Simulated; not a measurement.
# Li_Mg (+1) in a 54-atom cell of MgO (Fm-3m)

How does the lattice of MgO (Fm-3m) respond to Li_Mg at charge +1, and which states lie at the filling edge? The model is a cell of 54 host atoms with 1 Mg taken out and 1 Li put in.

Calculated with an electronic-structure code; plane-wave PAW DFT, r2SCAN; relaxation and single points of a defect supercell at fixed charge in a uniform background.

**1. Starting point**

The cell holds 54 atoms: 26 Mg, 27 O and 1 Li. Cell: a = 8.925 Å, b = 8.925 Å, c = 8.925 Å, α = 60.0°, β = 60.0°, γ = 60.0°. It derives from MgO (space group Fm-3m). Nearest the centre at fractional (0.667, 0.667, 0.333): Li51 at 0.00 Å, O28 at 2.10 Å, O44 at 2.10 Å, O32 at 2.10 Å, O34 at 2.10 Å, O46 at 2.10 Å, O50 at 2.10 Å, Mg9 at 2.98 Å. The cell carries charge +1.

The host's dielectric constants go in as inputs: 3.24 for the electrons alone, 10.37 with the ions, from a response run on this crystal (DFPT, PBEsol) at that run's own cell.

The cell's shortest repeat is 8.9 Å.

**2. Relaxing the atoms, r2SCAN**

Random displacements of about 0.05 Å break the site symmetry at the start, so that the relaxation can reach a distorted minimum if there is one. Forces are taken at one point at (¼, ¼, ¼). The cell holds 1 electron fewer than the neutral one, with a uniform background that keeps it neutral on the whole.

A first try with fixed occupations did not converge (100 cycles in all, 75 s). This run has a Fermi–Dirac width of 0.01 eV.

qp1.relax_smeared/input.yaml reads:

```yaml
crystal:
  lattice:
    - [0.0, 6.31124291, 6.31124291]
    - [6.31124291, 0.0, 6.31124291]
    - [6.31124291, 6.31124291, 0.0]
  atoms:
    - { symbol: Mg, position: [0.0, 0.0, 0.0] }
    - { symbol: O, position: [0.16666667, 0.16666667, 0.16666667] }
    - { symbol: Mg, position: [0.0, 0.0, 0.33333333] }
    - { symbol: O, position: [0.16666667, 0.16666667, 0.5] }
    - { symbol: Mg, position: [0.0, 0.0, 0.66666667] }
    - { symbol: O, position: [0.16666667, 0.16666667, 0.83333333] }
    - { symbol: Mg, position: [0.0, 0.33333333, 0.0] }
    - { symbol: O, position: [0.16666667, 0.5, 0.16666667] }
    - { symbol: Mg, position: [0.0, 0.33333333, 0.33333333] }
    - { symbol: O, position: [0.16666667, 0.5, 0.5] }
    - { symbol: Mg, position: [0.0, 0.33333333, 0.66666667] }
    - { symbol: O, position: [0.16666667, 0.5, 0.83333333] }
    - { symbol: Mg, position: [0.0, 0.66666667, 0.0] }
    - { symbol: O, position: [0.16666667, 0.83333333, 0.16666667] }
    - { symbol: Mg, position: [0.0, 0.66666667, 0.33333333] }
    - { symbol: O, position: [0.16666667, 0.83333333, 0.5] }
    - { symbol: Mg, position: [0.0, 0.66666667, 0.66666667] }
    - { symbol: O, position: [0.16666667, 0.83333333, 0.83333333] }
    - { symbol: Mg, position: [0.33333333, 0.0, 0.0] }
    - { symbol: O, position: [0.5, 0.16666667, 0.16666667] }
    - { symbol: Mg, position: [0.33333333, 0.0, 0.33333333] }
    - { symbol: O, position: [0.5, 0.16666667, 0.5] }
    - { symbol: Mg, position: [0.33333333, 0.0, 0.66666667] }
    - { symbol: O, position: [0.5, 0.16666667, 0.83333333] }
    - { symbol: Mg, position: [0.33333333, 0.33333333, 0.0] }
    - { symbol: O, position: [0.5, 0.5, 0.16666667] }
    - { symbol: Mg, position: [0.33333333, 0.33333333, 0.33333333] }
    - { symbol: O, position: [0.5, 0.5, 0.5] }
    - { symbol: Mg, position: [0.33333333, 0.33333333, 0.66666667] }
    - { symbol: O, position: [0.5, 0.5, 0.83333333] }
    - { symbol: Mg, position: [0.33333333, 0.66666667, 0.0] }
    - { symbol: O, position: [0.5, 0.83333333, 0.16666667] }
    - { symbol: Mg, position: [0.33333333, 0.66666667, 0.33333333] }
    - { symbol: O, position: [0.5, 0.83333333, 0.5] }
    - { symbol: Mg, position: [0.33333333, 0.66666667, 0.66666667] }
    - { symbol: O, position: [0.5, 0.83333333, 0.83333333] }
    - { symbol: Mg, position: [0.66666667, 0.0, 0.0] }
    - { symbol: O, position: [0.83333333, 0.16666667, 0.16666667] }
    - { symbol: Mg, position: [0.66666667, 0.0, 0.33333333] }
    - { symbol: O, position: [0.83333333, 0.16666667, 0.5] }
    - { symbol: Mg, position: [0.66666667, 0.0, 0.66666667] }
    - { symbol: O, position: [0.83333333, 0.16666667, 0.83333333] }
    - { symbol: Mg, position: [0.66666667, 0.33333333, 0.0] }
    - { symbol: O, position: [0.83333333, 0.5, 0.16666667] }
    - { symbol: Mg, position: [0.66666667, 0.33333333, 0.33333333] }
    - { symbol: O, position: [0.83333333, 0.5, 0.5] }
    - { symbol: Mg, position: [0.66666667, 0.33333333, 0.66666667] }
    - { symbol: O, position: [0.83333333, 0.5, 0.83333333] }
    - { symbol: Mg, position: [0.66666667, 0.66666667, 0.0] }
    - { symbol: O, position: [0.83333333, 0.83333333, 0.16666667] }
    - { symbol: Li, position: [0.66666667, 0.66666667, 0.33333333] }
    - { symbol: O, position: [0.83333333, 0.83333333, 0.5] }
    - { symbol: Mg, position: [0.66666667, 0.66666667, 0.66666667] }
    - { symbol: O, position: [0.83333333, 0.83333333, 0.83333333] }
  host:
    repeats: [3, 3, 3]
    atoms:
      - { symbol: Mg, position: [0.0, 0.0, 0.0] }
      - { symbol: O, position: [0.5, 0.5, 0.5] }
total_charge: 1
basis:
  ecutwfc: 500
  xc_grid: 2
hamiltonian:
  xc: r2scan
  pseudopotentials: { kind: paw, paw: { folder: soft_1 } }
kpoints:
  mp_grid: { grid: [1, 1, 1], shift: [0.25, 0.25, 0.25] }
scf:
  occupations: { method: fermi_dirac, width: 0.01 }
  max_iter: 100
output:
  forces: true
  charged_corrections:
    epsilon: 3.24
    static_epsilon: 10.37
    defect_position: [0.666667, 0.666667, 0.333333]
relax:
  f_tol: 0.02
  max_steps: 80
  random_displacement: { amplitude: 0.05, seed: 3693 }
checkpoint:
  write: "../qp1.relax_smeared.run"
  compress: false
  write_wavefunctions: true
  write_every: 100000
```

Command:

```sh
dft run input.yaml --threads 4 --pin off --max-ram 7536MiB --backend cpu --events-out ev --progress --plain --runs-dir out
```

Numbers of over 12 decimals in the logs are rounded to 6 here.

What it wrote:

```text
[... repeated set-up lines and file paths are left out, and long positions are rounded to six places ...]
Engine: dft, x86_64-unknown-linux-gnu
Pseudopotentials: kind: paw
Pseudopotential: Mg, paw, valence charge 10, recommended cutoff 500 eV (meta_gga), soft_1/Mg.paw
Pseudopotential: O, paw, valence charge 6, recommended cutoff 500 eV (meta_gga), soft_1/O.paw
Pseudopotential: Li, paw, valence charge 3, recommended cutoff 500 eV (meta_gga), soft_1/Li.paw
Functional definition: r2SCAN
  parameter k0 = 0.174
  parameter k1 = 0.065
  parameter a1 = 4.9479
  exchange = r2scan_x(k0 = k0, k1 = k1, a1 = a1)
  correlation = r2scan_c
Crystal: 54 atoms, lattice volume = 502.776 Å³
Basis set: ecut = 500 eV, 12675 PW (Γ), exchange–correlation on 144×144×144 points (8 copies of the dense FFT grid, shifted against one another)
Bands: 266, of which v1, the nominal top of the filled ones, is band 212 counted from 1 (211 counted from 0)
Symmetry: 1 space group operations
k-points: 1
Non-local potential: Mg, projectors of the file, l = 0: 3, l = 1: 2, l = 2: 1
Non-local potential: O, projectors of the file, l = 0: 2, l = 1: 2, l = 2: 1
Non-local potential: Li, projectors of the file, l = 0: 3, l = 1: 2, l = 2: 1
PAW form: soft (Blöchl's): semilocal exchange-correlation on the pseudo side does not see the compensation charge
PAW frozen core: Mg, regenerated for the run's functional (the file was generated under x = pbe(κ = 0.804, μ = 0.219515), c = pbe(β = 0.066725))
PAW frozen core: O, regenerated for the run's functional (the file was generated under x = pbe(κ = 0.804, μ = 0.219515), c = pbe(β = 0.066725))
PAW one-centre angular grid: Mg, 302 points (default); XC on 224 Gauss nodes
PAW one-centre angular grid: O, 302 points (default); XC on 160 Gauss nodes
PAW one-centre angular grid: Li, 302 points (default); XC on 295 of its mesh's 2161 points in the sphere
Initial density: superposition of atomic densities (chi_scale 0.1, normalization cell, long waves kept (reshape's long-wave potential 0.20 eV rms))
Initial wavefunctions: pseudopotential atomic-orbital guess
Functional: x = r2scan, c = r2scan; τ floored in thin density (d = 2e-4 eV/Å³)
SCF iter   1: F=—  HF=-65724.741684 eV  |F-HF|=—  |Δ(HF+E_count)|=         —  Δρ=8.62e-2  dr2=2.04e1  dr2_τ=1.74e0  ethr=3.10e-3  ⟨swp⟩=6.0  Hψ=1006  notcnv=0  defer=9
preconditioner: auto → Resta (q_TF=auto, 2.652 Å⁻¹)  ε∞=3.1  [insulator: Δε(μ)=0.038 eV  Ē_g=16.744 eV  σ=0.010 eV  W_gap=0.74  n_scr=168 (ndim 8)  ℏωp=24.2 eV  f_vac=0.000  D(μ)=45.43/eV (n_scr^D=536)  ε∞_Penn≈3.1]
SCF iter   2: F=—  HF=-65731.316149 eV  |F-HF|=—  |Δ(HF+E_count)|=    6.57e0  Δρ=4.73e-2  dr2=8.33e0  dr2_τ=4.49e-1  ethr=3.10e-3  ⟨swp⟩=2.0  Hψ=501  notcnv=0  defer=44
SCF iter   3: F=—  HF=-65734.212462 eV  |F-HF|=—  |Δ(HF+E_count)|=    2.90e0  Δρ=3.46e-2  dr2=5.82e0  dr2_τ=4.74e-1  ethr=1.96e-3  ⟨swp⟩=3.0  Hψ=318  notcnv=0  defer=44
SCF iter   4: F=—  HF=-65735.009870 eV  |F-HF|=—  |Δ(HF+E_count)|=   7.97e-1  Δρ=2.07e-2  dr2=2.34e0  dr2_τ=1.53e-1  ethr=1.37e-3  ⟨swp⟩=3.0  Hψ=336  notcnv=0  defer=44
SCF iter   5: F=—  HF=-65735.020433 eV  |F-HF|=—  |Δ(HF+E_count)|=   1.06e-2  Δρ=1.43e-2  dr2=1.15e0  dr2_τ=6.04e-2  ethr=5.51e-4  ⟨swp⟩=2.0  Hψ=315  notcnv=0  defer=44
SCF iter   6: F=—  HF=-65734.975862 eV  |F-HF|=—  |Δ(HF+E_count)|=   4.46e-2  Δρ=5.22e-3  dr2=1.73e-1  dr2_τ=6.75e-3  ethr=2.71e-4  ⟨swp⟩=2.0  Hψ=313  notcnv=0  defer=44
SCF iter   7: F=—  HF=-65734.982153 eV  |F-HF|=—  |Δ(HF+E_count)|=   6.29e-3  Δρ=4.39e-3  dr2=1.30e-1  dr2_τ=8.61e-3  ethr=4.09e-5  ⟨swp⟩=2.0  Hψ=314  notcnv=0  defer=44
SCF iter   8: F=—  HF=-65734.977687 eV  |F-HF|=—  |Δ(HF+E_count)|=   4.47e-3  Δρ=2.14e-3  dr2=3.41e-2  dr2_τ=1.41e-3  ethr=3.07e-5  ⟨swp⟩=2.0  Hψ=275  notcnv=0  defer=44
SCF iter   9: F=—  HF=-65734.977714 eV  |F-HF|=—  |Δ(HF+E_count)|=   2.73e-5  Δρ=1.58e-3  dr2=2.33e-2  dr2_τ=8.14e-4  ethr=8.04e-6  ⟨swp⟩=2.0  Hψ=275  notcnv=0  defer=44
SCF iter  10: F=—  HF=-65734.976575 eV  |F-HF|=—  |Δ(HF+E_count)|=   1.14e-3  Δρ=7.30e-4  dr2=8.26e-3  dr2_τ=1.17e-4  ethr=5.50e-6  ⟨swp⟩=2.0  Hψ=230  notcnv=0  defer=44
SCF iter  11: F=—  HF=-65734.976500 eV  |F-HF|=—  |Δ(HF+E_count)|=   7.49e-5  Δρ=3.90e-4  dr2=1.33e-3  dr2_τ=5.75e-5  ethr=1.95e-6  ⟨swp⟩=2.0  Hψ=269  notcnv=0  defer=44
SCF iter  12: F=—  HF=-65734.976369 eV  |F-HF|=—  |Δ(HF+E_count)|=   1.31e-4  Δρ=3.82e-4  dr2=7.79e-4  dr2_τ=5.23e-5  ethr=3.14e-7  ⟨swp⟩=2.0  Hψ=307  notcnv=0  defer=44
SCF iter  13: F=—  HF=-65734.976308 eV  |F-HF|=—  |Δ(HF+E_count)|=   6.08e-5  Δρ=1.37e-4  dr2=1.07e-4  dr2_τ=5.91e-6  ethr=1.84e-7  ⟨swp⟩=2.0  Hψ=307  notcnv=0  defer=44
SCF iter  14: F=—  HF=-65734.976316 eV  |F-HF|=—  |Δ(HF+E_count)|=   7.74e-6  Δρ=5.22e-5  dr2=2.82e-5  dr2_τ=1.04e-6  ethr=2.52e-8  ⟨swp⟩=2.0  Hψ=278  notcnv=0  defer=44
SCF iter  15: F=-65734.976309 eV  HF=-65734.976316 eV  |F-HF|=7.57e-6  |Δ(HF+E_count)|=   4.46e-7  Δρ=4.12e-5  dr2=1.00e-5  dr2_τ=6.44e-7  ethr=2.36e-9  ⟨swp⟩=3.0  Hψ=695  notcnv=0
SCF 1 converged in 15 iterations: F = -65734.976309 eV  dr2 = 1.00e-5
  greatest PAW one-centre occupation: 1.000 electrons in one spin orbital (limit 2), on the Mg atom at site 42 (counted from 0), in its partial waves of l = 0
relax step   1: F+E_penalty+E_count = -65734.97630870 eV  Δ(F+E_penalty+E_count) = +0.000e0 eV  max|allowed force component| = 1.123e0 eV/Å  Δτ_max = 0.0000 Å  (15 SCF iters, dr2 threshold 1.00e-5 eV, accepted)
[... the SCF cycles and remarks between the steps are left out from here to the last step ...]
relax step   2: F+E_penalty+E_count = -65735.63786734 eV  Δ(F+E_penalty+E_count) = -6.616e-1 eV  max|allowed force component| = 7.582e-1 eV/Å  Δτ_max = 0.0493 Å  (9 SCF iters, dr2 threshold 7.88e-5 eV, accepted)
relax step   3: F+E_penalty+E_count = -65736.03503903 eV  Δ(F+E_penalty+E_count) = -3.972e-1 eV  max|allowed force component| = 3.397e-2 eV/Å  Δτ_max = 0.0593 Å  (10 SCF iters, dr2 threshold 3.59e-5 eV, accepted)
relax step   4: F+E_penalty+E_count = -65736.03504838 eV  Δ(F+E_penalty+E_count) = -9.343e-6 eV  max|allowed force component| = 3.273e-2 eV/Å  Δτ_max = 0.0000 Å  (6 SCF iters, accepted)
SCF iter   1: F=—  HF=-65736.035648 eV  |F-HF|=—  |Δ(HF+E_count)|=         —  Δρ=6.96e-4  dr2=2.54e-3  dr2_τ=4.45e-3  ethr=5.26e-6  ⟨swp⟩=6.0  Hψ=614  notcnv=0  defer=44
SCF iter   2: F=—  HF=-65736.035383 eV  |F-HF|=—  |Δ(HF+E_count)|=   2.65e-4  Δρ=3.55e-4  dr2=4.22e-4  dr2_τ=6.82e-5  ethr=5.99e-7  ⟨swp⟩=2.0  Hψ=315  notcnv=0  defer=44
SCF iter   3: F=—  HF=-65736.035389 eV  |F-HF|=—  |Δ(HF+E_count)|=   5.56e-6  Δρ=1.89e-4  dr2=2.34e-4  dr2_τ=9.45e-6  ethr=9.95e-8  ⟨swp⟩=2.0  Hψ=261  notcnv=0  defer=44
SCF iter   4: F=—  HF=-65736.035396 eV  |F-HF|=—  |Δ(HF+E_count)|=   7.46e-6  Δρ=8.28e-5  dr2=5.83e-5  dr2_τ=4.01e-6  ethr=5.52e-8  ⟨swp⟩=3.0  Hψ=438  notcnv=0  defer=44
SCF iter   5: F=—  HF=-65736.035974 eV  |F-HF|=—  |Δ(HF+E_count)|=   5.78e-4  Δρ=5.79e-5  dr2=2.86e-5  dr2_τ=1.37e-6  ethr=1.37e-8  ⟨swp⟩=2.0  Hψ=238  notcnv=0  defer=44
SCF iter   6: F=—  HF=-65736.035974 eV  |F-HF|=—  |Δ(HF+E_count)|=   3.79e-7  Δρ=4.14e-5  dr2=1.64e-5  dr2_τ=7.80e-7  ethr=6.73e-9  ⟨swp⟩=2.0  Hψ=223  notcnv=0  defer=44
SCF iter   7: F=—  HF=-65736.035973 eV  |F-HF|=—  |Δ(HF+E_count)|=   1.13e-6  Δρ=1.33e-5  dr2=2.79e-6  dr2_τ=5.10e-8  ethr=3.86e-9  ⟨swp⟩=1.0  Hψ=222  notcnv=0  defer=44
SCF iter   8: F=—  HF=-65736.035972 eV  |F-HF|=—  |Δ(HF+E_count)|=   3.01e-7  Δρ=8.70e-6  dr2=8.15e-7  dr2_τ=2.80e-8  ethr=6.58e-10  ⟨swp⟩=2.0  Hψ=264  notcnv=0  defer=44
SCF iter   9: F=—  HF=-65736.035972 eV  |F-HF|=—  |Δ(HF+E_count)|=   9.66e-8  Δρ=3.91e-6  dr2=1.85e-7  dr2_τ=7.25e-9  ethr=1.92e-10  ⟨swp⟩=2.0  Hψ=277  notcnv=0  defer=44
SCF iter  10: F=-65736.035972 eV  HF=-65736.035972 eV  |F-HF|=2.55e-8  |Δ(HF+E_count)|=   2.08e-8  Δρ=2.25e-6  dr2=3.97e-8  dr2_τ=2.54e-9  ethr=2.36e-11  ⟨swp⟩=3.0  Hψ=695  notcnv=0
SCF 5 converged in 10 iterations: F = -65736.035972 eV  dr2 = 3.97e-8
relax step   5: F+E_penalty+E_count = -65736.03597210 eV  Δ(F+E_penalty+E_count) = -9.237e-4 eV  max|allowed force component| = 9.998e-3 eV/Å  Δτ_max = 0.0043 Å  (10 SCF iters, accepted)
NSCF: frozen V_eff on 1 k-points
the band table was solved once a step of the walk had ended and its energy, with any forces and stress, was formed, with the checks that follow a solve (1005 applications of the Hamiltonian). They found nothing against the state; [...]
iter 1 solved again at ethr=9.42e-12 eV; its pass at ethr=3.10e-3 eV (dr2=4.00e-8 eV) is discarded
SCF iter   1: F=—  HF=-65736.035972 eV  |F-HF|=—  |Δ(HF+E_count)|=         —  Δρ=2.25e-6  dr2=3.97e-8  dr2_τ=2.53e-9  ethr=9.42e-12  ⟨swp⟩=1.0  Hψ=738  notcnv=0
SCF iter   2: F=-65736.035972 eV  HF=-65736.035972 eV  |F-HF|=1.19e-8  |Δ(HF+E_count)|=  5.09e-10  Δρ=1.11e-6  dr2=1.85e-8  dr2_τ=7.03e-10  ethr=9.35e-12  ⟨swp⟩=3.0  Hψ=544  notcnv=0
SCF 6 converged in 2 iterations: F = -65736.035972 eV  dr2 = 1.85e-8
NSCF: frozen V_eff on 1 k-points
the band table was solved once a step of the walk had ended and its energy, with any forces and stress, was formed, with the checks that follow a solve (785 applications of the Hamiltonian). They found nothing against the state; [...]
SCF converged after 2 iterations
Free energy (F): -65736.035972 eV
Harris-Foulkes:  -65736.035972 eV  (|F-HF|=1.19e-8)
Internal energy: -65736.008246 eV  (E = F + TS)
E sigma→0 (E₀):  -65736.022109 eV
Entropy (-TS):   -0.027726 eV (-0.513 meV/atom)
Fermi energy:    7.381180 eV
--- Per-component energies (eV) ---
  E_band       = -8293.808752
  E_kinetic    = 6525.299986
  E_local      = -44972.967722  (includes V_loc(G=0)·N_el)
  E_nonlocal   = 6444.968679
  E_hartree    = 15002.898668
  E_xc         = -2633.729317
  E_vxc        = -3794.966172  (∫ρ·V_xc dr)
  E_paw        = -12387.221019  (= ΣΔE_a)
  E_vpaw       = -2745.324810  (= ΣTr[D̂ρ^β])
  E_aug_tail   = 0.007963  (compensation charges beyond the density's cutoff)
  E_vtau       = 243.374331  (kinetic-family band-sum trace: ∫τ·v_τ [+ j·A + Jᵃ·Aᵃ] dr)
  E_ewald      = -33713.721664
  E_core_change = -1.543820  (= ΣΔE_core)
  E_smearing   = -0.027726  (= −TS)
  E_closure    = -0.000000  (closes the sum)
  E_deformation_potential = 18.180670  (in the stress; not in F)
  Σ components = -65736.035972   (vs F -65736.035972, Δ=0.00e0)
--- Forces (eV/Å), atoms counted from 1 ---
  atom   1  Mg     0.00824815     0.00656850    -0.00101961
  atom   2  O     -0.00140220    -0.00079992     0.00153297
  [... 25 atoms left out ...]
  atom  28  O      0.00291823     0.00664549    -0.00508974
  [... 3 atoms left out ...]
  atom  32  O      0.00109772    -0.00152788     0.00554679
  [... 1 atom left out ...]
  atom  34  O      0.00489583    -0.00207529    -0.00353482
  atom  35  Mg    -0.00958823     0.00179378     0.00778657
  [... 8 atoms left out ...]
  atom  44  O     -0.00273723     0.00140908     0.00316932
  [... 1 atom left out ...]
  atom  46  O     -0.00143337     0.00276387    -0.00649415
  atom  47  Mg     0.00114691    -0.00566981     0.00784839
  [... 2 atoms left out ...]
  atom  50  O     -0.00395317    -0.00581680     0.00193359
  atom  51  Li    -0.00018792    -0.00132843     0.00023707
  [... 1 atom left out ...]
  atom  53  Mg     0.00281883    -0.00123557    -0.00295071
  [... 1 atom left out ...]
  max |Σ_I F_I| component: 2.34e-2 eV/Å
--- Charged-cell corrections in eV (Makov–Payne, q = +1.000 e, ε = 10.370) ---
  F (periodic)     = -65736.035972  (uncorrected; the corrections below are reported, never added to it)
  E_corr1          = +0.252188  (monopole, q²α_M/2εL)
  F Makov-Payne    = -65735.783784  (F + E_corr1; no measured alignment; for a localised charge, not one spread in a band: unchecked)
  no potential alignment in this run, which stands beside a crystal: run the host's input off dft write-host-input, and read the two finished runs by dft place-levels (neither reads a slab, a wire or a sheet, whose cell leaves a vacuum)
--- Band table (eV) ---
  k-point 0: bands = ["-67.4676", "-67.4667", "-67.4651", "-67.4649", [... 258 left out ...] "20.9368", "20.9995", "21.2175", "21.2534"]
--- Relaxed structure (5 steps of the walk, 5 accepted, 0 SCFs on fresh bases) ---
  F+E_penalty+E_count = -65736.03597210 eV   max|allowed force component| = 9.998e-3 eV/Å
  atoms:
    - { symbol: Mg, position: [-0.000245, 0.000311, 0.000962] }
    - { symbol: O, position: [0.166158, 0.166743, 0.167773] }
    [... 25 atoms left out ...]
    - { symbol: O, position: [0.495563, 0.496181, 0.504826] }
    [... 3 atoms left out ...]
    - { symbol: O, position: [0.495550, 0.837241, 0.163732] }
    [... 1 atom left out ...]
    - { symbol: O, position: [0.495656, 0.837287, 0.504906] }
    - { symbol: Mg, position: [0.336262, 0.666757, 0.664209] }
    [... 8 atoms left out ...]
    - { symbol: O, position: [0.836698, 0.496141, 0.163709] }
    [... 1 atom left out ...]
    - { symbol: O, position: [0.836755, 0.496229, 0.504888] }
    - { symbol: Mg, position: [0.666126, 0.336893, 0.664185] }
    [... 2 atoms left out ...]
    - { symbol: O, position: [0.836768, 0.837305, 0.163799] }
    - { symbol: Li, position: [0.666173, 0.666689, 0.334374] }
    [... 1 atom left out ...]
    - { symbol: Mg, position: [0.666216, 0.666748, 0.664471] }
    [... 1 atom left out ...]
```

Elapsed: 69 s, on 4 threads of Intel Xeon Platinum 8259CL at 2.50GHz (Skylake/Cascade Lake), shared host; peak memory 1.5 GiB; 4.2 min of CPU time.

Step by step:

```tsv
step	energy less that of the first step (eV)	largest force component (eV/Å)
1	0.0000	1.1228
2	-0.6616	0.7582
3	-1.0587	0.0340
4	-1.0587	0.0327
5	-1.0597	0.0100
```

The atoms that moved most (Å, from the sites as typed, ahead of the random displacement, the mean shift of all atoms taken out):

```tsv
atom	dx	dy	dz	length
O44	-0.050	-0.001	0.000	0.050
O32	-0.001	-0.050	-0.001	0.050
O50	0.000	0.001	0.050	0.050
O46	0.000	0.049	0.001	0.049
O34	0.049	0.000	0.000	0.049
O28	0.000	-0.001	-0.049	0.049
Mg21	-0.023	0.022	0.000	0.032
Mg9	0.022	-0.023	0.000	0.032
```

The largest force component ends at 0.0100 eV/Å, within the tolerance of 0.02 eV/Å. The energy fell by 1.06 eV, counted from the randomly displaced start.

Neighbours of Li51 at the end:

```tsv
atom	distance (Å)
O46	2.153
O28	2.153
O34	2.153
O50	2.153
O44	2.153
O32	2.154
Mg9	2.943
Mg21	2.943
Mg47	2.944
Mg37	2.944
Mg35	2.944
Mg13	2.944
Mg15	2.946
Mg45	2.946
Mg39	2.947
Mg33	2.947
```

(Part 1 of 2 ends here.)

[Logs are printed without paths, hosts, clocks, repeated set-up lines and the standing remarks that a program may print on its own settings, such as how far it seeks lower states.]

[Hosts, paths, dates, database ids (printed as entryN), source tags and the programs' standing remarks are cut or masked in the printed files.]

[A defect's name tells the site on which it was built; relaxed atoms can leave that site.]

[For some hosts the program warned that the k-mesh of the response run may be too coarse for force constants and the static dielectric constant; such warnings are not shown here.]
